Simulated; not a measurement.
# The substitutional impurity Ru_Al in AlH3 (R-3c) at charge +1, part 2 of 3

How does the lattice of AlH3 (R-3c) respond to Ru_Al at charge +1, and which states lie at the filling edge? The model is a cell of 64 host atoms with 1 Al taken out and 1 Ru put in.

Plane-wave PAW DFT, PBEsol; relaxation and single points of a defect supercell at fixed charge in a uniform background.

So far. Step 2 (Relaxation, PBEsol): After 100 cycles the residual stands at 0.16, against 0.90 at cycle 51 and a least value of 0.16. The cap of 100 cycles in the input ended the loop.

### 3. Relaxation

Level of this step: plane-wave PAW DFT, PBEsol; relaxation of all atoms of a defect supercell at fixed charge in a uniform background.

Each atom starts 0.08 Å or so off its site in a random direction: a symmetric start keeps its symmetry, and would miss off-centre moves and Jahn–Teller distortions. Forces are taken at the zone centre alone. The cell holds 1 electron fewer than the neutral one, with a uniform background that keeps it neutral on the whole.

Run again with a Fermi–Dirac width of 0.01 eV in place of fixed occupations.

qp1.relax_smeared/input.yaml

```yaml
crystal:
  lattice:
    - [4.34545329, 2.50884866, 7.8504545]
    - [-4.34545329, 2.50884866, 7.8504545]
    - [0.0, -5.01769722, 7.85045453]
  atoms:
    - { symbol: Al, position: [0.25, 0.25, 0.25] }
    - { symbol: Al, position: [0.0, 0.0, 0.0] }
    - { symbol: H, position: [0.20120597, 0.375, 0.04879403] }
    - { symbol: H, position: [0.375, 0.04879403, 0.20120597] }
    - { symbol: H, position: [0.45120597, 0.29879403, 0.125] }
    - { symbol: H, position: [0.125, 0.45120597, 0.29879403] }
    - { symbol: H, position: [0.29879403, 0.125, 0.45120597] }
    - { symbol: H, position: [0.04879403, 0.20120597, 0.375] }
    - { symbol: Al, position: [0.25, 0.25, 0.75] }
    - { symbol: Al, position: [0.0, 0.0, 0.5] }
    - { symbol: H, position: [0.20120597, 0.375, 0.54879403] }
    - { symbol: H, position: [0.375, 0.04879403, 0.70120597] }
    - { symbol: H, position: [0.45120597, 0.29879403, 0.625] }
    - { symbol: H, position: [0.125, 0.45120597, 0.79879403] }
    - { symbol: H, position: [0.29879403, 0.125, 0.95120597] }
    - { symbol: H, position: [0.04879403, 0.20120597, 0.875] }
    - { symbol: Al, position: [0.25, 0.75, 0.25] }
    - { symbol: Al, position: [0.0, 0.5, 0.0] }
    - { symbol: H, position: [0.20120597, 0.875, 0.04879403] }
    - { symbol: H, position: [0.375, 0.54879403, 0.20120597] }
    - { symbol: H, position: [0.45120597, 0.79879403, 0.125] }
    - { symbol: H, position: [0.125, 0.95120597, 0.29879403] }
    - { symbol: H, position: [0.29879403, 0.625, 0.45120597] }
    - { symbol: H, position: [0.04879403, 0.70120597, 0.375] }
    - { symbol: Al, position: [0.25, 0.75, 0.75] }
    - { symbol: Al, position: [0.0, 0.5, 0.5] }
    - { symbol: H, position: [0.20120597, 0.875, 0.54879403] }
    - { symbol: H, position: [0.375, 0.54879403, 0.70120597] }
    - { symbol: H, position: [0.45120597, 0.79879403, 0.625] }
    - { symbol: H, position: [0.125, 0.95120597, 0.79879403] }
    - { symbol: H, position: [0.29879403, 0.625, 0.95120597] }
    - { symbol: H, position: [0.04879403, 0.70120597, 0.875] }
    - { symbol: Al, position: [0.75, 0.25, 0.25] }
    - { symbol: Al, position: [0.5, 0.0, 0.0] }
    - { symbol: H, position: [0.70120597, 0.375, 0.04879403] }
    - { symbol: H, position: [0.875, 0.04879403, 0.20120597] }
    - { symbol: H, position: [0.95120597, 0.29879403, 0.125] }
    - { symbol: H, position: [0.625, 0.45120597, 0.29879403] }
    - { symbol: H, position: [0.79879403, 0.125, 0.45120597] }
    - { symbol: H, position: [0.54879403, 0.20120597, 0.375] }
    - { symbol: Al, position: [0.75, 0.25, 0.75] }
    - { symbol: Al, position: [0.5, 0.0, 0.5] }
    - { symbol: H, position: [0.70120597, 0.375, 0.54879403] }
    - { symbol: H, position: [0.875, 0.04879403, 0.70120597] }
    - { symbol: H, position: [0.95120597, 0.29879403, 0.625] }
    - { symbol: H, position: [0.625, 0.45120597, 0.79879403] }
    - { symbol: H, position: [0.79879403, 0.125, 0.95120597] }
    - { symbol: H, position: [0.54879403, 0.20120597, 0.875] }
    - { symbol: Al, position: [0.75, 0.75, 0.25] }
    - { symbol: Al, position: [0.5, 0.5, 0.0] }
    - { symbol: H, position: [0.70120597, 0.875, 0.04879403] }
    - { symbol: H, position: [0.875, 0.54879403, 0.20120597] }
    - { symbol: H, position: [0.95120597, 0.79879403, 0.125] }
    - { symbol: H, position: [0.625, 0.95120597, 0.29879403] }
    - { symbol: H, position: [0.79879403, 0.625, 0.45120597] }
    - { symbol: H, position: [0.54879403, 0.70120597, 0.375] }
    - { symbol: Al, position: [0.75, 0.75, 0.75] }
    - { symbol: Ru, position: [0.5, 0.5, 0.5] }
    - { symbol: H, position: [0.70120597, 0.875, 0.54879403] }
    - { symbol: H, position: [0.875, 0.54879403, 0.70120597] }
    - { symbol: H, position: [0.95120597, 0.79879403, 0.625] }
    - { symbol: H, position: [0.625, 0.95120597, 0.79879403] }
    - { symbol: H, position: [0.79879403, 0.625, 0.95120597] }
    - { symbol: H, position: [0.54879403, 0.70120597, 0.875] }
  host:
    repeats: [2, 2, 2]
    atoms:
      - { symbol: Al, position: [0.5, 0.5, 0.5] }
      - { symbol: Al, position: [0.0, 0.0, 0.0] }
      # ... 6 more atoms of the perfect host
total_charge: 1
basis:
  ecutwfc: 420
  xc_grid: 2
hamiltonian:
  xc: pbesol
kpoints:
  mp_grid: { grid: [1, 1, 1] }
scf:
  occupations: { method: fermi_dirac, width: 0.01 }
  max_iter: 100
output:
  forces: true
  charged_corrections:
    epsilon: [4.97, 4.97, 5.17]
    static_epsilon: [11.61, 11.61, 14.44]
    defect_position: [0.5, 0.5, 0.5]
relax:
  f_tol: 0.01
  max_steps: 80
  random_displacement: { amplitude: 0.08, seed: 7915 }
checkpoint:
  write: "../qp1.relax_smeared.run"
  compress: false
  write_wavefunctions: true
  write_every: 100000
```

On the command line:

```console
dft run input.yaml --threads 2 --pin off --max-ram 3768MiB --backend cpu --events-out ev --progress --plain --runs-dir out
```

Numbers of over 12 decimals in the logs are rounded to 6 here.

Log:

```text
[...]
Crystal: 64 atoms, lattice volume = 513.518 Å³
Basis set: ecut = 420 eV, 10017 PW (Γ), exchange–correlation on 128×128×128 points (8 copies of the dense FFT grid, shifted against one another)
Bands: 118, of which v1, the nominal top of the filled ones, is band 54 counted from 1 (53 counted from 0)
Symmetry: 1 space group operations
k-points: 1
[...]
SCF iter   1: F=—  HF=-14433.418265 eV  |F-HF|=—  |Δ(HF+E_count)|=         —  Δρ=2.13e-2  dr2=9.40e-1  ethr=1.77e-3  ⟨swp⟩=6.0  Hψ=566  notcnv=0  defer=45
[...]
SCF iter  17: F=-14433.200221 eV  HF=-14433.200222 eV  |F-HF|=6.74e-7  |Δ(HF+E_count)|=   2.31e-6  Δρ=2.43e-5  dr2=1.13e-6  ethr=2.31e-9  ⟨swp⟩=3.0  Hψ=242  notcnv=0
SCF 1 converged in 17 iterations: F = -14433.200221 eV  dr2 = 1.13e-6
[...]
relax step   1: F+E_penalty+E_count = -14433.20022098 eV  Δ(F+E_penalty+E_count) = +0.000e0 eV  max|allowed force component| = 1.471e0 eV/Å  Δτ_max = 0.0000 Å  (17 SCF iters, dr2 threshold 2.50e-6 eV, accepted)
[... the SCF cycles and remarks between the steps are left out from here to the last step ...]
relax step   2: F+E_penalty+E_count = -14434.53400758 eV  Δ(F+E_penalty+E_count) = -1.334e0 eV  max|allowed force component| = 5.390e-1 eV/Å  Δτ_max = 0.1606 Å  (15 SCF iters, dr2 threshold 1.00e-4 eV, accepted)
relax step   3: F+E_penalty+E_count = -14434.82567288 eV  Δ(F+E_penalty+E_count) = -2.917e-1 eV  max|allowed force component| = 4.558e-1 eV/Å  Δτ_max = 0.2000 Å  (12 SCF iters, dr2 threshold 1.82e-5 eV, accepted)
relax step   4: F+E_penalty+E_count = -14435.03774470 eV  Δ(F+E_penalty+E_count) = -2.121e-1 eV  max|allowed force component| = 9.058e-1 eV/Å  Δτ_max = 0.1820 Å  (6 SCF iters, dr2 threshold 2.79e-5 eV, accepted)
relax step   5: F+E_penalty+E_count = -14435.28178408 eV  Δ(F+E_penalty+E_count) = -2.440e-1 eV  max|allowed force component| = 7.253e-1 eV/Å  Δτ_max = 0.1950 Å  (6 SCF iters, dr2 threshold 1.00e-4 eV, accepted)
relax step   6: F+E_penalty+E_count = -14435.51375770 eV  Δ(F+E_penalty+E_count) = -2.320e-1 eV  max|allowed force component| = 6.268e-1 eV/Å  Δτ_max = 0.1952 Å  (6 SCF iters, dr2 threshold 1.00e-4 eV, accepted)
relax step   7: F+E_penalty+E_count = -14435.78169083 eV  Δ(F+E_penalty+E_count) = -2.679e-1 eV  max|allowed force component| = 6.425e-1 eV/Å  Δτ_max = 0.1953 Å  (6 SCF iters, dr2 threshold 1.00e-4 eV, accepted)
relax step   8: F+E_penalty+E_count = -14436.10965005 eV  Δ(F+E_penalty+E_count) = -3.280e-1 eV  max|allowed force component| = 8.013e-1 eV/Å  Δτ_max = 0.1927 Å  (6 SCF iters, dr2 threshold 1.00e-4 eV, accepted)
relax step   9: F+E_penalty+E_count = -14436.44542615 eV  Δ(F+E_penalty+E_count) = -3.358e-1 eV  max|allowed force component| = 6.564e-1 eV/Å  Δτ_max = 0.1950 Å  (6 SCF iters, dr2 threshold 1.00e-4 eV, accepted)
relax step  10: F+E_penalty+E_count = -14436.75313439 eV  Δ(F+E_penalty+E_count) = -3.077e-1 eV  max|allowed force component| = 5.249e-1 eV/Å  Δτ_max = 0.1952 Å  (6 SCF iters, dr2 threshold 1.00e-4 eV, accepted)
relax step  11: F+E_penalty+E_count = -14436.97960477 eV  Δ(F+E_penalty+E_count) = -2.265e-1 eV  max|allowed force component| = 3.057e-1 eV/Å  Δτ_max = 0.1950 Å  (6 SCF iters, dr2 threshold 1.00e-4 eV, accepted)
relax step  12: F+E_penalty+E_count = -14437.06458600 eV  Δ(F+E_penalty+E_count) = -8.498e-2 eV  max|allowed force component| = 2.108e-1 eV/Å  Δτ_max = 0.1492 Å  (6 SCF iters, dr2 threshold 3.17e-5 eV, accepted)
relax step  13: F+E_penalty+E_count = -14437.10506352 eV  Δ(F+E_penalty+E_count) = -4.048e-2 eV  max|allowed force component| = 2.039e-1 eV/Å  Δτ_max = 0.0703 Å  (6 SCF iters, dr2 threshold 1.51e-5 eV, accepted)
relax step  14: F+E_penalty+E_count = -14437.10051837 eV  Δ(F+E_penalty+E_count) = +4.545e-3 eV  max|allowed force component| = 2.328e-1 eV/Å  Δτ_max = 0.2000 Å  (6 SCF iters, dr2 threshold 1.98e-5 eV, rejected (line search))
relax step  15: F+E_penalty+E_count = -14437.13646601 eV  Δ(F+E_penalty+E_count) = -3.140e-2 eV  max|allowed force component| = 6.645e-2 eV/Å  Δτ_max = 0.0971 Å  (6 SCF iters, accepted)
relax step  16: F+E_penalty+E_count = -14437.13794446 eV  Δ(F+E_penalty+E_count) = -1.478e-3 eV  max|allowed force component| = 5.467e-2 eV/Å  Δτ_max = 0.0247 Å  (6 SCF iters, dr2 threshold 4.69e-7 eV, accepted)
relax step  17: F+E_penalty+E_count = -14437.12822773 eV  Δ(F+E_penalty+E_count) = +9.717e-3 eV  max|allowed force component| = 1.416e-1 eV/Å  Δτ_max = 0.0858 Å  (6 SCF iters, dr2 threshold 3.17e-7 eV, rejected (line search))
relax step  18: F+E_penalty+E_count = -14437.13912599 eV  Δ(F+E_penalty+E_count) = -1.182e-3 eV  max|allowed force component| = 2.134e-2 eV/Å  Δτ_max = 0.0195 Å  (6 SCF iters, accepted)
SCF iter   1: F=—  HF=-14437.139129 eV  |F-HF|=—  |Δ(HF+E_count)|=         —  Δρ=4.23e-4  dr2=4.74e-4  ethr=4.07e-6  ⟨swp⟩=4.0  Hψ=252  notcnv=0  defer=55
[...]
SCF iter   6: F=-14437.139251 eV  HF=-14437.139251 eV  |F-HF|=3.64e-12  |Δ(HF+E_count)|=  2.51e-10  Δρ=1.05e-7  dr2=6.31e-11  ethr=1.13e-12  ⟨swp⟩=1.0  Hψ=238  notcnv=0
SCF 19 converged in 6 iterations: F = -14437.139251 eV  dr2 = 6.31e-11
relax step  19: F+E_penalty+E_count = -14437.13925098 eV  Δ(F+E_penalty+E_count) = -1.250e-4 eV  max|allowed force component| = 5.024e-3 eV/Å  Δτ_max = 0.0062 Å  (6 SCF iters, accepted)
NSCF: frozen V_eff on 1 k-points
the band table was solved once a step of the walk had ended and its energy, with any forces and stress, was formed, with the checks that follow a solve (712 applications of the Hamiltonian). They found nothing against the state; [...]
SCF converged after 6 iterations
Free energy (F): -14437.139251 eV
[...]
Internal energy: -14437.139251 eV  (E = F + TS)
E sigma→0 (E₀):  -14437.139251 eV
Fermi energy:    3.333014 eV
[...]
--- Forces (eV/Å), atoms counted from 1 ---
  atom   1  Al    -0.00258335    -0.00279480     0.00119161
  atom   2  Al     0.00106994     0.00050332     0.00008623
  [... 10 atoms left out ...]
  atom  13  H      0.00054269    -0.00015856    -0.00172842
  [... 9 atoms left out ...]
  atom  23  H     -0.00044441     0.00192899    -0.00179029
  [... 3 atoms left out ...]
  atom  27  H     -0.00159531    -0.00052960    -0.00035187
  atom  28  H     -0.00168168    -0.00165891     0.00130762
  [... 9 atoms left out ...]
  atom  38  H     -0.00221642    -0.00108007     0.00459348
  [... 4 atoms left out ...]
  atom  43  H     -0.00320070    -0.00143759    -0.00161408
  [... 4 atoms left out ...]
  atom  48  H     -0.00232511     0.00150289    -0.00101963
  [... 3 atoms left out ...]
  atom  52  H      0.00157419     0.00148796    -0.00040979
  [... 3 atoms left out ...]
  atom  56  H     -0.00176996    -0.00068863     0.00001424
  [... 1 atom left out ...]
  atom  58  Ru    -0.00103079    -0.00457489    -0.00502379
  [... 6 atoms left out ...]
  max |Σ_I F_I| component: 1.20e-5 eV/Å
--- Charged-cell corrections in eV (Makov–Payne, q = +1.000 e, ε = [11.610, 11.610, 14.440]) ---
  F (periodic)     = -14437.139251  (uncorrected; the corrections below are reported, never added to it)
  E_corr1          = +0.207983  (monopole, q²α_M/2ε̄L, of the cell on which ε is isotropic)
  F Makov-Payne    = -14436.931268  (F + E_corr1; no measured alignment; for a localised charge, not one spread in a band: unchecked)
  no potential alignment in this run, which stands beside a crystal: run the host's input off dft write-host-input, and read the two finished runs by dft place-levels (neither reads a slab, a wire or a sheet, whose cell leaves a vacuum)
--- Band table (eV) ---
[...]
--- Relaxed structure (19 steps of the walk, 17 accepted, 0 SCFs on fresh bases) ---
  F+E_penalty+E_count = -14437.13925098 eV   max|allowed force component| = 5.024e-3 eV/Å
  atoms:
    - { symbol: Al, position: [0.248421, 0.247497, 0.252628] }
    - { symbol: Al, position: [-0.004000, 0.011564, -0.008544] }
    [... 10 atoms left out ...]
    - { symbol: H, position: [0.472778, 0.289651, 0.644152] }
    [... 9 atoms left out ...]
    - { symbol: H, position: [0.330534, 0.609455, 0.458426] }
    [... 3 atoms left out ...]
    - { symbol: H, position: [0.204569, 0.896848, 0.540943] }
    - { symbol: H, position: [0.347636, 0.529373, 0.718810] }
    [... 9 atoms left out ...]
    - { symbol: H, position: [0.613598, 0.461246, 0.322337] }
    [... 4 atoms left out ...]
    - { symbol: H, position: [0.739266, 0.360937, 0.479462] }
    [... 4 atoms left out ...]
    - { symbol: H, position: [0.552809, 0.183125, 0.906583] }
    [... 3 atoms left out ...]
    - { symbol: H, position: [0.904030, 0.545542, 0.199146] }
    [... 3 atoms left out ...]
    - { symbol: H, position: [0.544877, 0.696495, 0.398364] }
    [... 1 atom left out ...]
    - { symbol: Ru, position: [0.517499, 0.489779, 0.526500] }
    [... 6 atoms left out ...]
```

It took 60 s on 2 threads of Arm Neoverse V2, shared host; peak memory 0.59 GiB; 1.9 min of CPU time.

Step by step:

```tsv
step	energy less that of the first step (eV)	largest force component (eV/Å)
1	0.0000	1.4705
2	-1.3338	0.5390
3	-1.6255	0.4558
4	-1.8375	0.9058
5	-2.0816	0.7253
6	-2.3135	0.6268
7	-2.5815	0.6425
8	-2.9094	0.8013
9	-3.2452	0.6564
10	-3.5529	0.5249
11	-3.7794	0.3057
12	-3.8644	0.2108
13	-3.9048	0.2039
14	-3.9003	0.2328
15	-3.9362	0.0664
16	-3.9377	0.0547
17	-3.9280	0.1416
18	-3.9389	0.0213
19	-3.9390	0.0050
```

Relaxation steps 14, 17 were tried and not accepted.

The atoms that moved most (Å, from the sites as typed, ahead of the random displacement, the mean shift of all atoms taken out):

```tsv
atom	dx	dy	dz	length
H46	-0.358	0.793	-1.128	1.425
H43	0.220	0.406	-0.357	0.584
H47	-0.203	0.265	0.076	0.343
Al50	-0.159	-0.252	0.162	0.339
H28	-0.041	-0.208	-0.231	0.313
Ru58	0.114	-0.117	0.264	0.310
Al41	0.027	0.049	-0.298	0.303
H35	-0.189	-0.084	0.204	0.291
```

The largest force component ends at 0.0050 eV/Å, within the tolerance of 0.01 eV/Å. The energy fell by 3.94 eV, counted from the randomly displaced start.

Neighbours of Ru58 at the end:

```tsv
atom	distance (Å)
H46	1.627
H43	1.634
H28	1.654
H56	1.677
H38	1.694
H13	1.704
H23	1.713
Al41	2.738
```

(Continued in part 3 of 3.)

[Logs are printed without paths, hosts, clocks, repeated set-up lines and the standing remarks that a program may print on its own settings, such as how far it seeks lower states.]

[Hosts, paths, dates, database ids (printed as entryN), source tags and the programs' standing remarks are cut or masked in the printed files.]

[A defect's name tells the site on which it was built; relaxed atoms can leave that site.]

[For some hosts the program warned that the k-mesh of the response run may be too coarse for force constants and the static dielectric constant; such warnings are not shown here.]
